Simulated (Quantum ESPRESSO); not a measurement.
# BAs (F-43m): modes at Γ and the response to a field, part 2 of 2

Which modes does BAs (F-43m) have at the zone centre?

Quantum ESPRESSO 7.5; DFT LDA, scalar-relativistic, plane waves, GBRV ultrasoft pseudopotentials.

So far. Step 2 (A first look): A gap of 1.2 eV opens on this mesh, so the crystal is taken as an insulator; the start stands at -2.6 GPa. Step 4 (Self-consistent run for the response): The cell stands at 0.059 GPa, close enough for phonons. The relaxed cell has a = 4.747 Å (conventional setting).

### 5. Zone-centre response

At q = 0 one unit cell holds all displacements; symmetry groups them into irreducible representations that are solved one by one. The response to a field gives ε∞ and the Born charges, which polar modes need.

Input file ph.in:

```
phonons
&INPUTPH
  prefix = 'x'
  outdir = './tmp'
  fildyn = 'g.dyn'
  tr2_ph = 1.0d-18
  epsil  = .true.
/
0.000000000000 0.000000000000 0.000000000000
```

The run is started by

```sh
$ OMP_NUM_THREADS=1 mpirun -n 4 ph.x -nk 4 -in ph.in > ph.out
```

Output:

```text
[banners, grids, parts of the stress and lines that vanish by symmetry left out]
[banner, memory and clock lines left out]
Program PHONON v.7.5

     ./tmp/x.save/

     IMPORTANT: XC functional enforced from input :
     Exchange-correlation= PZ
                           (   1   1   0   0   0   0   0)
     Any further DFT definition will be discarded
     Please, verify this is what you really want

     G-vector sticks info

     Reading collected, re-writing distributed wavefunctions in ./tmp/

     Number and degeneracy of irreps per q-point
       N         xq(1)         xq(2)         xq(3)   N irreps
       1   0.000000000   0.000000000   0.000000000       2
        3   3

     Calculation of q =    0.0000000   0.0000000   0.0000000

     phonons

     bravais-lattice index     =            2
     lattice parameter (alat)  =       8.9701  a.u.
     unit-cell volume          =     180.4373 (a.u.)^3
     number of atoms/cell      =            2
     number of atomic types    =            2
     kinetic-energy cut-off    =      50.0000  Ry
     charge density cut-off    =     400.0000  Ry
     convergence threshold     =      1.0E-18
     beta                      =       0.7000
     number of iterations used =            4
     Exchange-correlation= PZ
                           (   1   1   0   0   0   0   0)

     celldm(1)=    8.97006  celldm(2)=    0.00000  celldm(3)=    0.00000
     celldm(4)=    0.00000  celldm(5)=    0.00000  celldm(6)=    0.00000

     crystal axes: (cart. coord. in units of alat)
               a(1) = ( -0.5000  0.0000  0.5000 )
               a(2) = (  0.0000  0.5000  0.5000 )
               a(3) = ( -0.5000  0.5000  0.0000 )

     reciprocal axes: (cart. coord. in units 2 pi/alat)
               b(1) = ( -1.0000 -1.0000  1.0000 )
               b(2) = (  1.0000  1.0000  1.0000 )
               b(3) = ( -1.0000  1.0000 -1.0000 )

     Atoms inside the unit cell:

     Cartesian axes

     site n.  atom      mass           positions (alat units)
        1  B      10.8100   tau(    1) = (    0.00000    0.00000    0.00000  )
        2  As     74.9216   tau(    2) = (   -0.25000    0.25000    0.25000  )

     Computing dynamical matrix for
                    q = (   0.0000000   0.0000000   0.0000000 )

     25 Sym.Ops. (with q -> -q+G )

     G cutoff =  815.2505  (  24309 G-vectors)     FFT grid: ( 45, 45, 45)
     G cutoff =  407.6252  (   8609 G-vectors)  smooth grid: ( 30, 30, 30)
     number of k points=    29
                       cart. coord. in units 2pi/alat
        k(    1) = (   0.0000000   0.0000000   0.0000000), wk =   0.0039062
        k(    2) = (  -0.1250000   0.1250000  -0.1250000), wk =   0.0312500
        k(    3) = (  -0.2500000   0.2500000  -0.2500000), wk =   0.0312500
        [... further k-points left out ...]

     PseudoPot. # 1 for B  read from file:
     ./pseudo/B.upf
     Pseudo is Ultrasoft + core correction, Zval =  3.0
     Using radial grid of  781 points,  4 beta functions with:
                l(1) =   0
                l(2) =   0
                l(3) =   1
                l(4) =   1
     Q(r) pseudized with  8 coefficients,  rinner =    1.100   1.100   1.100

     PseudoPot. # 2 for As read from file:
     ./pseudo/As.upf
     Pseudo is Ultrasoft + core correction, Zval =  5.0
     Using radial grid of  875 points,  6 beta functions with:
                l(1) =   0
                l(2) =   0
                l(3) =   1
                l(4) =   1
                l(5) =   2
                l(6) =   2
     Q(r) pseudized with  8 coefficients,  rinner =    1.300   1.300   1.300
                                                       1.300   1.300

     Mode symmetry, T_d (-43m)  point group:

     Electric field:
     Dielectric constant
     Born effective charges as d Force / d E

     Atomic displacements:
     There are    2 irreducible representations

     Representation     1      3 modes -  To be done

     Representation     2      3 modes -  To be done

     Alpha used in Ewald sum =   2.8000

     Electric Fields Calculation

      iter #   1   av.it.:   6.3
      thresh= 1.000E-02 alpha_mix =  0.700 |ddv_scf|^2 =  2.763E-08

      iter #   2   av.it.:  14.0
      thresh= 1.662E-05 alpha_mix =  0.700 |ddv_scf|^2 =  3.750E-10

      iter #   3   av.it.:  14.1
      thresh= 1.936E-06 alpha_mix =  0.700 |ddv_scf|^2 =  1.662E-11

      iter #   4   av.it.:  14.5
      thresh= 4.077E-07 alpha_mix =  0.700 |ddv_scf|^2 =  5.802E-14

      iter #   5   av.it.:  13.4
      thresh= 2.409E-08 alpha_mix =  0.700 |ddv_scf|^2 =  2.349E-15

      iter #   6   av.it.:  13.4
      thresh= 4.846E-09 alpha_mix =  0.700 |ddv_scf|^2 =  4.479E-18

      iter #   7   av.it.:  14.1
      thresh= 2.116E-10 alpha_mix =  0.700 |ddv_scf|^2 =  4.925E-20

     End of electric fields calculation

          Dielectric constant in cartesian axis

          (      10.083793846       0.000000000       0.000000000 )
          (       0.000000000      10.083793846      -0.000000000 )
          (       0.000000000      -0.000000000      10.083793846 )

          Effective charges (d Force / dE) in cartesian axis without acoustic sum rule applied (asr)

           atom    1  B     Mean Z*:       -0.57035
      Ex  (       -0.57035        0.00000        0.00000 )
      Ey  (        0.00000       -0.57035        0.00000 )
      Ez  (       -0.00000       -0.00000       -0.57035 )
           atom    2  As    Mean Z*:        0.48286
      Ex  (        0.48286        0.00000        0.00000 )
      Ey  (        0.00000        0.48286       -0.00000 )
      Ez  (        0.00000        0.00000        0.48286 )

          Effective charges Sum: Mean:       -0.08749
             -0.08749        0.00000        0.00000
              0.00000       -0.08749       -0.00000
              0.00000        0.00000       -0.08749

          Effective charges (d Force / dE) in cartesian axis with asr applied:
           atom    1  B     Mean Z*:       -0.52660
      E*x (       -0.52660       -0.00000       -0.00000 )
      E*y (       -0.00000       -0.52660        0.00000 )
      E*z (       -0.00000       -0.00000       -0.52660 )
           atom    2  As    Mean Z*:        0.52660
      E*x (        0.52660        0.00000        0.00000 )
      E*y (        0.00000        0.52660       -0.00000 )
      E*z (        0.00000        0.00000        0.52660 )

     Representation #   1 modes #   1   2   3

     Self-consistent Calculation

      iter #   1   av.it.:   6.9
      thresh= 1.000E-02 alpha_mix =  0.700 |ddv_scf|^2 =  3.563E-08

      iter #   2   av.it.:  13.7
      thresh= 1.887E-05 alpha_mix =  0.700 |ddv_scf|^2 =  2.436E-09

      iter #   3   av.it.:  13.9
      thresh= 4.936E-06 alpha_mix =  0.700 |ddv_scf|^2 =  5.312E-12

      iter #   4   av.it.:  14.0
      thresh= 2.305E-07 alpha_mix =  0.700 |ddv_scf|^2 =  2.063E-13

      iter #   5   av.it.:  14.3
      thresh= 4.542E-08 alpha_mix =  0.700 |ddv_scf|^2 =  5.390E-16

      iter #   6   av.it.:  14.3
      thresh= 2.322E-09 alpha_mix =  0.700 |ddv_scf|^2 =  4.322E-18

      iter #   7   av.it.:  13.7
      thresh= 2.079E-10 alpha_mix =  0.700 |ddv_scf|^2 =  2.334E-19

     End of self-consistent calculation

     Convergence has been achieved

     Representation #   2 modes #   4   5   6

     Self-consistent Calculation

      iter #   1   av.it.:   6.0
      thresh= 1.000E-02 alpha_mix =  0.700 |ddv_scf|^2 =  1.986E-08

      iter #   2   av.it.:  14.3
      thresh= 1.409E-05 alpha_mix =  0.700 |ddv_scf|^2 =  3.323E-10

      iter #   3   av.it.:  13.9
      thresh= 1.823E-06 alpha_mix =  0.700 |ddv_scf|^2 =  2.524E-11

      iter #   4   av.it.:  13.5
      thresh= 5.024E-07 alpha_mix =  0.700 |ddv_scf|^2 =  5.634E-14

      iter #   5   av.it.:  14.3
      thresh= 2.374E-08 alpha_mix =  0.700 |ddv_scf|^2 =  1.147E-15

      iter #   6   av.it.:  14.8
      thresh= 3.386E-09 alpha_mix =  0.700 |ddv_scf|^2 =  6.098E-18

      iter #   7   av.it.:  14.0
      thresh= 2.469E-10 alpha_mix =  0.700 |ddv_scf|^2 =  3.305E-19

     End of self-consistent calculation

     Convergence has been achieved

     Number of q in the star =    1
     List of q in the star:
          1   0.000000000   0.000000000   0.000000000

          Dielectric constant in cartesian axis

          (      10.083793846       0.000000000       0.000000000 )
          (       0.000000000      10.083793846      -0.000000000 )
          (       0.000000000      -0.000000000      10.083793846 )

          Effective charges (d Force / dE) in cartesian axis without acoustic sum rule applied (asr)

           atom    1  B     Mean Z*:       -0.57035
      Ex  (       -0.57035        0.00000        0.00000 )
      Ey  (        0.00000       -0.57035        0.00000 )
      Ez  (       -0.00000       -0.00000       -0.57035 )
           atom    2  As    Mean Z*:        0.48286
      Ex  (        0.48286        0.00000        0.00000 )
      Ey  (        0.00000        0.48286       -0.00000 )
      Ez  (        0.00000        0.00000        0.48286 )

          Effective charges Sum: Mean:       -0.08749
             -0.08749        0.00000        0.00000
              0.00000       -0.08749       -0.00000
              0.00000        0.00000       -0.08749

          Effective charges (d Force / dE) in cartesian axis with asr applied:
           atom    1  B     Mean Z*:       -0.52660
      E*x (       -0.52660       -0.00000       -0.00000 )
      E*y (       -0.00000       -0.52660        0.00000 )
      E*z (       -0.00000       -0.00000       -0.52660 )
           atom    2  As    Mean Z*:        0.52660
      E*x (        0.52660        0.00000        0.00000 )
      E*y (        0.00000        0.52660       -0.00000 )
      E*z (        0.00000        0.00000        0.52660 )

     Diagonalizing the dynamical matrix

     q = (    0.000000000   0.000000000   0.000000000 )

 **************************************************************************
     freq (    1) =      -0.214755 [THz] =      -7.163444 [cm-1]
     freq (    2) =      -0.214755 [THz] =      -7.163444 [cm-1]
     freq (    3) =      -0.214755 [THz] =      -7.163444 [cm-1]
     freq (    4) =      21.063888 [THz] =     702.615662 [cm-1]
     freq (    5) =      21.063888 [THz] =     702.615662 [cm-1]
     freq (    6) =      21.063888 [THz] =     702.615662 [cm-1]
 **************************************************************************

     Mode symmetry, T_d (-43m)  point group:

     freq (   1-   3) =         -7.2  [cm-1]   --> T_2  G_15 P_4   I+R
     freq (   4-   6) =        702.6  [cm-1]   --> T_2  G_15 P_4   I+R
```

It took 24 s on 4 MPI ranks of Arm Neoverse V2, shared host; 95 s of CPU time.

Read from the output:

```
miss of the charge sum rule                                       : 0.08749 e
largest acoustic frequency at the zone centre before the sum rule : -7.16 cm⁻¹
highest optical zone-centre mode (no LO-TO term)                  : 702.6 cm⁻¹
lowest optical zone-centre mode                                   : 702.6 cm⁻¹
mean high-frequency dielectric constant                           : 10.08
largest Born charge in size (third of the trace)                  : 0.5704 e
```

Born charge (rows field, columns displacement), before the sum rule (e), principal values of the symmetric part by kind of site:

| atom | atoms with these values | low | middle | high | mean |
| --- | --- | --- | --- | --- | --- |
| B1 | 1 | -0.5704 | -0.5704 | -0.5704 | -0.5704 |
| As2 | 1 | 0.4829 | 0.4829 | 0.4829 | 0.4829 |

In full for As2:

```
0.4829 0.0000 0.0000
0.0000 0.4829 0.0000
0.0000 0.0000 0.4829
```

High-frequency dielectric tensor:

```
10.08  0.00  0.00
 0.00 10.08  0.00
 0.00  0.00 10.08
```

The acoustic modes at Γ come out as far as 7.2 cm⁻¹ from zero, where they should vanish, a small numerical error; the Born charges miss their sum rule by 0.087 e, too much: mesh or cutoff is short for the field response.

### 6. Zone-centre analysis

A rigid shift of the crystal must cost nothing, but grids and finite bases break this; the acoustic sum rule is imposed before the matrix is diagonalised again. With Born charges the intensities follow, and the static dielectric tensor.

Input file dynmat.in:

```
&INPUT
  fildyn = 'g.dyn'
  asr    = 'simple'
  fileig = 'dynmat.eig'
  lperm  = .true.
/
```

The run is started by

```sh
$ dynmat.x -in dynmat.in > dynmat.out
```

Output:

```text
[banner, memory and clock lines left out]
Program DYNMAT v.7.5

     Reading Dynamical Matrix from file g.dyn
     ...Force constants read
     ...epsilon and Z* read
     A direction for q was not specified:TO-LO splitting will be absent

     Polarizability (A^3 units)
     multiply by 0.248266 for Clausius-Mossotti correction
        19.328004    0.000000    0.000000
         0.000000   19.328004   -0.000000
         0.000000   -0.000000   19.328004

     IR activities are in (D/A)^2/amu units

# mode   [cm-1]    [THz]      IR
    1      0.00    0.0000    0.0000
    2      0.00    0.0000    0.0000
    3      0.00    0.0000    0.0000
    4    702.67   21.0655    0.6772
    5    702.67   21.0655    0.6772
    6    702.67   21.0655    0.6772

Electronic dielectric permittivity tensor (relative, adimensional)
        10.083794    0.000000    0.000000
         0.000000   10.083794   -0.000000
         0.000000   -0.000000   10.083794

 ... with zone-center polar mode contributions
        10.193205    0.000000    0.000000
         0.000000   10.193205    0.000000
         0.000000    0.000000   10.193205
```

It took 0.45 s on 1 thread.

Numbers from this step:

```
highest optical zone-centre mode (no LO-TO term) : 702.7 cm⁻¹
lowest optical zone-centre mode                  : 702.7 cm⁻¹
mean static dielectric constant                  : 10.19
```

Unit eigenvectors of the mass-weighted matrix after the sum rule; no LO-TO term. Modes at Γ, with each element's share of the kinetic energy:

| mode | frequency (cm⁻¹) | symmetry | B % | As % |
| --- | --- | --- | --- | --- |
| 1 | 0.0 | acoustic | 13 | 87 |
| 2 | 0.0 | acoustic | 13 | 87 |
| 3 | 0.0 | acoustic | 13 | 87 |
| 4 | 702.7 | T2 | 87 | 13 |
| 5 | 702.7 | T2 | 87 | 13 |
| 6 | 702.7 | T2 | 87 | 13 |

Displacements in mode 6 (702.7 cm⁻¹), the largest set to 1:
```
B1   1.00  0.00  0.00
As2 -0.14  0.00  0.00
```

Degenerate modes summed, no LO-TO term. Lines of the infrared spectrum (strongest = 100):

| position (cm⁻¹) | lines merged | label | IR intensity, relative |
| --- | --- | --- | --- |
| 703 | 3 | T2 | 100 |

Static dielectric tensor (ions relaxed, fixed cell):

```
10.19  0.00  0.00
 0.00 10.19  0.00
 0.00  0.00 10.19
```

The rule moves no optical mode by more than 0.1 cm⁻¹.

### 7. The LO-TO splitting (1 0 0)

A longitudinal polar mode sets up a macroscopic field that stiffens it; the term hangs on the direction from which q goes to zero.

Input file dynmat.in:

```
&INPUT
  fildyn = 'g.dyn'
  asr    = 'simple'
  fileig = 'dynmat.eig'
  q(1)   = 1.0
  q(2)   = 0.0
  q(3)   = 0.0
/
```

The run is started by

```sh
$ dynmat.x -in dynmat.in > dynmat.out
```

Output:

```text
[banner, memory and clock lines left out]
Program DYNMAT v.7.5

     Reading Dynamical Matrix from file g.dyn
     ...Force constants read
     ...epsilon and Z* read

     Polarizability (A^3 units)
     multiply by 0.248266 for Clausius-Mossotti correction
        19.328004    0.000000    0.000000
         0.000000   19.328004   -0.000000
         0.000000   -0.000000   19.328004

     IR activities are in (D/A)^2/amu units

# mode   [cm-1]    [THz]      IR
    1     -0.00   -0.0000    0.0000
    2      0.00    0.0000    0.0000
    3      0.00    0.0000    0.0000
    4    702.67   21.0655    0.6772
    5    702.67   21.0655    0.6772
    6    706.47   21.1795    0.6772
```

Elapsed: 0.45 s, on 1 thread.

Read from the output:

- highest mode moved by the LO-TO term: 706.5 cm⁻¹

Zone-centre frequencies as printed; negative means imaginary. Modes:

| mode | frequency (cm⁻¹) |
| --- | --- |
| 1 | 0 |
| 2 | 0 |
| 3 | 0 |
| 4 | 702.7 |
| 5 | 702.7 |
| 6 | 706.5 |

The field moves one mode, from 703 to 706 cm⁻¹; the others stay.

### 8. Summary of results

- space group after relaxation: F-43m
- volume per atom: 13.4 Å³
- gap on the k-mesh: 1.12 eV
- highest optical zone-centre mode (no LO-TO term): 702.7 cm⁻¹
- highest mode moved by the LO-TO term (probably not converged in the k mesh): 706.5 cm⁻¹
- mean high-frequency dielectric constant (probably not converged in the k mesh): 10.1
- largest Born charge in size (third of the trace) (probably not converged in the k mesh): 0.570 e
- mean static dielectric constant (probably not converged in the k mesh): 10.2
- imaginary optical modes at the zone centre (no q mesh in this session): none

At the LDA level the optical modes of BAs (F-43m) at the zone centre (no LO-TO term) lie at 703 cm⁻¹. Along the directions run, the highest mode that the macroscopic field moves lies at 706 cm⁻¹. Lattice motion raises the mean dielectric constant from 10.08 to 10.19. The Born charges miss their sum rule by 0.087 e, a sign that the k mesh or the cutoff is short for the field response. ε∞, the Born charges and what follows from them are probably not converged in the k mesh. The Lyddane-Sachs-Teller relation holds: (ωLO/ωTO)² is 1.01 and ε₀/ε∞ is 1.01. These are harmonic frequencies at zero temperature: anharmonic shifts and linewidths and thermal expansion are left out.

[Host names and launcher messages were left out of these logs when they were recorded.]

[Logs are printed without paths, hosts, clocks, repeated set-up lines and the standing remarks that a program may print on its own settings, such as how far it seeks lower states.]

[Hosts, paths, dates, database ids (printed as entryN), source tags and the programs' standing remarks are cut or masked in the printed files.]
